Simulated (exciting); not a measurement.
# KAsF6: the K K edge from the Bethe–Salpeter equation

How far do the exchange and direct terms reshape the K K edge of KAsF6?

Method: X-ray absorption, core-level Bethe-Salpeter equation, exchange and statically screened direct term, Tamm-Dancoff, all-electron LAPW+lo LDA, in exciting sodium.

**1. The structure**

It takes space group R-3 (No. 148, trigonal). The conventional cell has a = 7.348 Å, b = 7.348 Å, c = 7.274 Å, α = 90.00°, β = 90.00°, γ = 120.00°. As has 6 F at 1.71 Å nearest. Nearest to K lie 12 F at 2.88 to 2.98 Å. F has 1 As at 1.71 Å and 2 K at 2.88 to 2.98 Å nearest. Farther neighbours and most contacts between anions are not listed.

Structure file:

```
As K F
1.0
     3.67400    2.12118    2.42467
    -3.67400    2.12118    2.42467
     0.00000   -4.24237    2.42467
As K F
1 1 6
Cartesian
  0.0000 0.0000 0.0000
  0.0000 0.0000 3.6370
  2.5578 -1.2990 3.8448
  -2.4039 -1.5657 3.8448
  -0.1540 2.8647 3.8448
  -2.5578 1.2990 3.4292
  2.4039 1.5657 3.4292
  0.1540 -2.8647 3.4292
```

Differences between curves are given as r.m.s. difference over r.m.s. height.

**2. Ground state**

The species files are the program's own, with muffin-tin radii set in the input.

Input file input.xml:

```
<input>
  <title>KAsF6</title>
  <structure speciespath="." autormt="false" epslat="1.0e-5">
    <crystal>
      <basevect>6.9428537806 4.0084584992 4.5819559427</basevect>
      <basevect>-6.9428537806 4.0084584992 4.5819559427</basevect>
      <basevect>0.0000000000 -8.0169169983 4.5819559427</basevect>
    </crystal>
    <species speciesfile="As.xml" rmt="1.819">
      <atom coord="0.0000000000 0.0000000000 0.0000000000"/>
    </species>
    <species speciesfile="K.xml" rmt="2.001">
      <atom coord="0.5000000000 0.5000000000 0.5000000000"/>
    </species>
    <species speciesfile="F.xml" rmt="1.319">
      <atom coord="0.7746030000 0.0784000000 0.7327000000"/>
      <atom coord="0.0784000000 0.7327000000 0.7746030000"/>
      <atom coord="0.7327000000 0.7746030000 0.0784000000"/>
      <atom coord="0.2253970000 0.9216000000 0.2673000000"/>
      <atom coord="0.9216000000 0.2673000000 0.2253970000"/>
      <atom coord="0.2673000000 0.2253970000 0.9216000000"/>
    </species>
  </structure>
  <groundstate do="fromscratch" xctype="LDA_PW" ngridk="3 3 3" rgkmax="6.5" gmaxvr="14" nempty="8" swidth="0.001" maxscl="100" epsengy="1e-5"/>
</input>
```

On the command line:

```
$ OMP_NUM_THREADS=1 mpirun -n 4 exciting
```

Output:

```text
EXCITING SODIUM started
********************************************************************************
* Ground-state run starting from atomic densities                              *
********************************************************************************
+ Starting initialization                                                      +
 Lattice vectors (cartesian) :
      6.9428537806      4.0084584992      4.5819559427
     -6.9428537806      4.0084584992      4.5819559427
      0.0000000000     -8.0169169983      4.5819559427
 Reciprocal lattice vectors (cartesian) :
      0.4524929882      0.2612469485      0.4570962987
     -0.4524929882      0.2612469485      0.4570962987
      0.0000000000     -0.5224938971      0.4570962987
 Unit cell volume                           :     765.0988863910
 Brillouin zone volume                      :       0.3242067370
 Species :    1 (As)
     parameters loaded from                 :    As.xml
     name                                   :    arsenic
     nuclear charge                         :     -33.00000000
     electronic charge                      :      33.00000000
     atomic mass                            :  136573.72190000
     muffin-tin radius                      :       1.81900000
     # of radial points in muffin-tin       :     350
     atomic positions (lattice) :
       1 :   0.00000000  0.00000000  0.00000000
 Species :    2 (K)
     parameters loaded from                 :    K.xml
     name                                   :    potassium
     nuclear charge                         :     -19.00000000
     electronic charge                      :      19.00000000
     atomic mass                            :   71271.84085000
     muffin-tin radius                      :       2.00100000
     # of radial points in muffin-tin       :     350
     atomic positions (lattice) :
       1 :   0.50000000  0.50000000  0.50000000
 Species :    3 (F)
     parameters loaded from                 :    F.xml
     name                                   :    fluorine
     nuclear charge                         :      -9.00000000
     electronic charge                      :       9.00000000
     atomic mass                            :   34631.97043000
     muffin-tin radius                      :       1.31900000
     # of radial points in muffin-tin       :     250
     atomic positions (lattice) :
       1 :   0.77460300  0.07840000  0.73270000
       2 :   0.07840000  0.73270000  0.77460300
       3 :   0.73270000  0.77460300  0.07840000
       4 :   0.22539700  0.92160000  0.26730000
       5 :   0.92160000  0.26730000  0.22539700
       6 :   0.26730000  0.22539700  0.92160000
 Total number of atoms per unit cell        :       8
 Spin treatment                             :    spin-unpolarised
 Number of Bravais lattice symmetries       :      12
 Number of crystal symmetries               :       6
 k-point grid                               :       3    3    3
 Total number of k-points                   :       6
 k-point set is reduced with crystal symmetries
 R^MT_min * |G+k|_max (rgkmax)              :       6.50000000
 Species with R^MT_min                      :       3 (F)
 Maximum |G+k| for APW functions            :       4.92797574
 Maximum |G| for potential and density      :      14.00000000
 G-vector grid sizes                        :      45    45    45
 Total number of G-vectors                  :   35487
 Maximum angular momentum used for
     APW functions                          :       8
     computing H and O matrix elements      :       8
     potential and density                  :       8
     inner part of muffin-tin               :       2
 Total nuclear charge                       :    -106.00000000
 Total electronic charge                    :     106.00000000
 Total core charge                          :      40.00000000
 Total valence charge                       :      66.00000000
 Number of empty states                     :       8
 Total number of valence states             :      42
 Maximum Hamiltonian size                   :    1607
 Maximum number of plane-waves              :    1555
 Total number of local-orbitals             :      52
 Exchange-correlation type                  :       3
     Perdew-Wang, Phys. Rev. B 45, 13244 (1992)
 Smearing scheme                            :    Gaussian
 Smearing width                             :       0.00100000
 Using multisecant Broyden potential mixing
+ Ending initialization                                                        +
********************************************************************************
* Groundstate module started                                                   *
********************************************************************************
 Output level for this task is set to normal
+ Self-consistent loop started                                                 +
 Density and potential initialised from atomic data
+ SCF iteration number :    1                                                  +
 Total energy                               :     -3453.15257261
 _______________________________________________________________
 Fermi energy                               :         0.02089373
 Kinetic energy                             :      3513.07368113
 Coulomb energy                             :     -6793.58492568
 Exchange energy                            :      -164.19149283
 Correlation energy                         :        -8.44983523
 DOS at Fermi energy (states/Ha/cell)       :         0.00000000
 Electron charges :
     core                                   :        40.00000000
     core leakage                           :         0.00519460
     valence                                :        66.00000000
     interstitial                           :        14.25632593
     charge in muffin-tin spheres :
                  atom     1    As          :        29.39288705
                  atom     2     K          :        16.86763354
                  atom     3     F          :         7.58052558
                  atom     4     F          :         7.58052558
                  atom     5     F          :         7.58052558
                  atom     6     F          :         7.58052558
                  atom     7     F          :         7.58052558
                  atom     8     F          :         7.58052558
     total charge in muffin-tins            :        91.74367407
     total charge                           :       106.00000000
 Estimated fundamental gap                  :         0.27927562
        valence-band maximum at    1      0.0000  0.0000  0.0000
     conduction-band minimum at    1      0.0000  0.0000  0.0000
[... further iterations ...]
| Convergence targets achieved. Performing final SCF iteration                 +
 Total energy                               :     -3455.01982641
 _______________________________________________________________
 Fermi energy                               :         0.05251320
 Kinetic energy                             :      3506.93685138
 Coulomb energy                             :     -6790.09801872
 Exchange energy                            :      -163.43879515
 Correlation energy                         :        -8.41986391
 DOS at Fermi energy (states/Ha/cell)       :         0.00000000
 Electron charges :
     core                                   :        40.00000000
     core leakage                           :         0.00499164
     valence                                :        66.00000000
     interstitial                           :        15.11718711
     charge in muffin-tin spheres :
                  atom     1    As          :        29.78103796
                  atom     2     K          :        16.89940120
                  atom     3     F          :         7.36706229
                  atom     4     F          :         7.36706229
                  atom     5     F          :         7.36706229
                  atom     6     F          :         7.36706229
                  atom     7     F          :         7.36706229
                  atom     8     F          :         7.36706229
     total charge in muffin-tins            :        90.88281289
     total charge                           :       106.00000000
 Estimated fundamental gap                  :         0.21336497
        valence-band maximum at    1      0.0000  0.0000  0.0000
     conduction-band minimum at    1      0.0000  0.0000  0.0000
+ Self-consistent loop stopped                                                 +
 STATE.OUT is written
********************************************************************************
* Groundstate module stopped                                                   *
********************************************************************************
 Total time spent (seconds)                 :       159.76
- CAUTION! Warnings have been written in file WARNING.OUT !                    -
| EXCITING SODIUM stopped                                                      =
```

The job ended after 2.7 min (4 MPI ranks of Intel Xeon at 2.70GHz, shared host).

The warnings file holds hints only, no warning.

The mesh shows a gap of 5.81 eV. Core levels (Dirac, from the valence top):

```tsv
atom	level	energy (eV)
As	2s1/2	-1477.5
As	2p1/2	-1320.8
As	2p3/2	-1284.3
As	3s1/2	-183.5
As	3p1/2	-130.8
As	3p3/2	-125.8
K	1s1/2	-3501.0
K	2s1/2	-342.1
K	2p1/2	-271.8
K	2p3/2	-268.9
F	1s1/2	-647.6
```

**3. A richer basis for the empty states**

Each species file gets more local orbitals, built from u and its energy derivative at 0.15 Ha and u at 0.9 Ha.

input.xml is that of step 2.

Input file SPECIES.xml, added lines:

```
<lo l="L">  <!-- L = 0, 1, 2 -->
  <wf matchingOrder="0" trialEnergy="0.1500" searchE="false"/>
  <wf matchingOrder="1" trialEnergy="0.1500" searchE="false"/>
  <wf matchingOrder="0" trialEnergy="0.9000" searchE="false"/>
</lo>
```

On the command line:

```
$ OMP_NUM_THREADS=1 mpirun -n 4 exciting
```

Output:

```text
EXCITING SODIUM started
********************************************************************************
* Ground-state run starting from atomic densities                              *
********************************************************************************
+ Starting initialization                                                      +
[... lattice and species ...]
 Spin treatment                             :    spin-unpolarised
 Number of Bravais lattice symmetries       :      12
[...]
+ Self-consistent loop stopped                                                 +
 STATE.OUT is written
********************************************************************************
* Groundstate module stopped                                                   *
********************************************************************************
 Total time spent (seconds)                 :       748.09
- CAUTION! Warnings have been written in file WARNING.OUT !                    -
| EXCITING SODIUM stopped                                                      =
[key lines of the parts left out:]
Total energy                               :     -3455.02375679
Fermi energy                               :         0.05321233
```

The job ended after 13 min (4 MPI ranks).

Against the first ground state the total energy moves by -13 meV an atom and the gap by 0.00 eV.

[end of part 1 of 2]

[Banner, clock and machine lines of the logs are left out without a mark of their own.]

[Logs are printed without paths, hosts, clocks, repeated set-up lines and the standing remarks that a program may print on its own settings, such as how far it seeks lower states.]

[Hosts, paths, dates, database ids (printed as entryN), source tags and the programs' standing remarks are cut or masked in the printed files.]
